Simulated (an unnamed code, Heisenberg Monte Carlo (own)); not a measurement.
# Cr2CuSe4: checking a spin model with pencil and paper

Given the computed couplings of Cr2CuSe4, work out by hand what they imply, and check the program's own numbers.

Main program and level: unnamed code; PBE with U = 3.5 eV on Cr d and U = 6 eV on Cu d; plane-wave spin-polarised DFT, collinear, default PAW files, exchange couplings from one run's states.

Experimental background.

“Experimental band structure of the nearly half-metallic CuCr2Se4: An optical and magneto-optical study” (2009, arxiv:0907.5087) quotes from earlier work for CuCr2Se4, spinel (bulk crystal): ordering temperature (ferrimagnetic Curie temperature) 430 K [Literature value quoted in the introduction, not measured on this sample].

### Step 1. Set-up

It takes space group Fd-3m (No. 227, cubic). The conventional cell has a = 10.337 Å, b = 10.337 Å, c = 10.337 Å, α = 90.00°, β = 90.00°, γ = 90.00°. Nearest to Cr lie 6 Se at 2.51 Å. Cu has 4 Se at 2.37 Å nearest. Nearest to Se lie 1 Cu at 2.37 Å and 3 Cr at 2.51 Å. Farther neighbours and most contacts between anions are not listed.

### Step 2. Given

File input.yaml:

```yaml
crystal:
  lattice:
    - [0.0, 5.1685, 5.1685]
    - [5.1685, 0.0, 5.1685]
    - [5.1685, 5.1685, 0.0]
  atoms:
    - { symbol: Cr, position: [0.125, 0.125, 0.125], spin: 3.1 }
    - { symbol: Cr, position: [0.625, 0.125, 0.125], spin: 3.1 }
    - { symbol: Cr, position: [0.125, 0.125, 0.625], spin: 3.1 }
    - { symbol: Cr, position: [0.125, 0.625, 0.125], spin: 3.1 }
    - { symbol: Cu, position: [0.75, 0.75, 0.75] }
    - { symbol: Cu, position: [0.5, 0.5, 0.5] }
    - { symbol: Se, position: [0.88239, 0.88239, 0.88239] }
    - { symbol: Se, position: [0.89717, 0.36761, 0.36761] }
    - { symbol: Se, position: [0.88239, 0.88239, 0.35283] }
    - { symbol: Se, position: [0.36761, 0.89717, 0.36761] }
    - { symbol: Se, position: [0.35283, 0.88239, 0.88239] }
    - { symbol: Se, position: [0.36761, 0.36761, 0.36761] }
    - { symbol: Se, position: [0.88239, 0.35283, 0.88239] }
    - { symbol: Se, position: [0.36761, 0.36761, 0.89717] }
magnetization:
  spin_polarized: true
kpoints:
  mp_grid: { grid: [4, 4, 4] }
  band_path:
    path:
      - [0.0, 0.0, 0.0]
      - [0.5, 0.0, 0.5]
      - [0.625, 0.25, 0.625]
      - [0.375, 0.375, 0.75]
      - [0.0, 0.0, 0.0]
      - [0.5, 0.5, 0.5]
      - [0.5, 0.25, 0.75]
    npoints: 11
hamiltonian:
  xc: pbe
  hubbard:
    sites:
      - { species: Cr, l: d, u_eff: 3.5, starting_ns: occupation_matrices }
      - { species: Cu, l: d, u_eff: 6.0, starting_ns: occupation_matrices }
scf:
  occupations: { method: fermi_dirac, width: 0.1 }
  lower_state_search: "off"
output:
  write_bands: true
  eigenstates:
    nscf_kmesh: { grid: [4, 4, 4] }
    top_band: c222
    exchange_couplings: { magnetic: [{ species: Cr }] }
checkpoint:
  read: ground.run
```

Started as:

```sh
dft run input.yaml --threads 4 --pin off --max-ram 15360MiB --backend cpu --events-out ev --progress --plain --runs-dir out
```

Numbers of over 12 decimals in the logs are rounded to 6 here.

The program printed:

```text
[...]
k-point 0 ↑: bands = [... 107 lower, 8.2164, 8.2164, 8.3952, 8.3952, 8.3952, 8.5988, 8.5988, 8.5988, ... 27 higher]
  k-point 1 ↑: bands = [... 107 lower, 8.2670, 8.2670, 8.4434, 8.5187, 8.5187, 8.7786, 8.8533, 8.8533, ... 27 higher]
  k-point 2 ↑: bands = [... 107 lower, 8.0026, 8.3225, 8.4533, 8.6849, 8.6849, 8.9558, 8.9650, 9.4773, ... 27 higher]
  k-point 7 ↓: bands = [... 107 lower, 13.1120, 13.3092, 13.3092, 13.4431, 13.4431, 13.4984, 13.4984, 13.6696, ... 27 higher]
Occupation matrices written to <dir>
[key lines of the parts left out:]
SCF converged after 13 iterations
Magnetization: 11.0165 μB (116.5082 up, 105.4918 down)
Free energy (F): -70511.024406 eV
Fermi energy:    9.935111 eV
```

Run time: 7.4 min. Hardware: 4 threads of Arm Neoverse V2, shared host; peak memory 3.5 GiB; 29 min of CPU time.

This run about the ferromagnetic state, at constrained moments, gave the couplings below. The convention is E = −Σ J_ij e_i·e_j over ordered pairs of unit vectors, so every pair counts twice and J > 0 favours parallel moments. The Cr atoms that carry the moments see the same couplings, so one of them stands for all; s is +1 for neighbours whose moment is parallel in this state and −1 for opposed ones.

```
distance (Å)  neighbours z   s  J (meV)
        3.65             6  +1     9.46
        6.33            12  +1    0.747
        7.31             6  +1   -0.518
        7.31             6  +1   -0.572
        8.17            12  +1    0.152
        9.67            24  +1   0.0807
```

Shells beyond 9.67 Å are left out: from this cut on the running sum stays, over the next shells, within 2.5 % of the sum out to 10.3 Å, so closeness to the program's value is partly built in; the exercise shows the formula.

### Step 3. Mean-field temperature

In mean field each spin sees h = 2 J₀ m along its own direction, with J₀ = Σ z s J (the 2 comes from counting each pair twice). For classical unit spins m = coth x − 1/x with x = h/k_BT, which is x/3 for small x, so order sets in at k_BT = 2 J₀/3.

| distance (Å) | z × s × J | term (meV) | running J₀ (meV) | 2 J₀/3k_B (K) |
| --- | --- | --- | --- | --- |
| 3.65 | 6 × (+1) × (9.46) | 56.8 | 56.8 | 439 |
| 6.33 | 12 × (+1) × (0.747) | 8.96 | 65.7 | 508 |
| 7.31 | 6 × (+1) × (-0.518) | -3.11 | 62.6 | 484 |
| 7.31 | 6 × (+1) × (-0.572) | -3.43 | 59.2 | 458 |
| 8.17 | 12 × (+1) × (0.152) | 1.82 | 61.0 | 472 |
| 9.67 | 24 × (+1) × (0.0807) | 1.94 | 62.9 | 487 |

With k_B = 0.08617 meV/K: T = 2 × 62.94 / (3 × 0.08617) = 487 K. The program, summing all shells, gives 483 K.

### Step 4. Summary of results

```json
{"J₀ from the table": "62.9 meV", "mean-field temperature by hand": "487 K", "mean-field temperature of the program": "483 K"}
```

In words: The table gives J₀ = 62.9 meV and a mean-field temperature of 487 K, 0.87 % from the program's value. Summed by distance, the neighbours at 3.65 Å support the order most, with 56.8 meV. The negative terms, 2 of 6, work against the order and lower J₀ by 6.54 meV together. Fluctuations lower the estimate: 301 K by Tyablikov, 319 K by Monte Carlo (own code), smoothed heat-capacity peak and 351 K by its susceptibility peak, against 483 K in mean field.

What this leaves open: The temperatures are classical; quantum spins would order higher, so which level comes nearest to experiment can rest on a cancellation. On simple test lattices, Monte Carlo cells of this size put the heat-capacity peak about 5 % under the transition. This exercise is set only for crystals whose listed pairs give the program's mean-field value within 4 %, so that agreement is no test of the method. Temperatures are for classical spins of fixed length. The cell is a database entry; whether it is the phase that this substance takes at low temperature was not checked, so the results belong to this structure alone. The program's own search for lower states was off in the run that this rests on. This state has no gap, for one spin at least. Whether the real crystal is a metal was not checked: correlation or a distortion that this level or cell lacks can open a gap in such compounds, and a U can create order in a metal.

Computed beside measured:

| quantity | measured | mean field, by hand | Tyablikov | Monte Carlo (own code), smoothed heat-capacity peak | its susceptibility peak |
| --- | --- | --- | --- | --- | --- |
| ordering temperature (K) | 430 | 487 (+13.3 %) | 301 (-29.9 %) | 319 (-25.9 %) | 351 (-18.4 %) |

Measured values from arxiv:0907.5087 (2009).

**Verdict.** For the ordering temperature, of the levels listed nearest comes mean field, by hand (+13.3 %, fair agreement) and farthest Tyablikov (-29.9 %, fair agreement). No cell relaxation is part of this session.

[Logs and program files are shortened in this print: banners, set-up blocks, solver, clock and traceback lines can be left out without a mark of their own.]

[Logs are printed without paths, hosts, clocks, repeated set-up lines and the standing remarks that a program may print on its own settings, such as how far it seeks lower states.]

[Hosts, paths, dates, database ids (printed as entryN), source tags and the programs' standing remarks are cut or masked in the printed files.]

[Where a cell is said to come from a database of computed structures, the database is the Materials Project.]
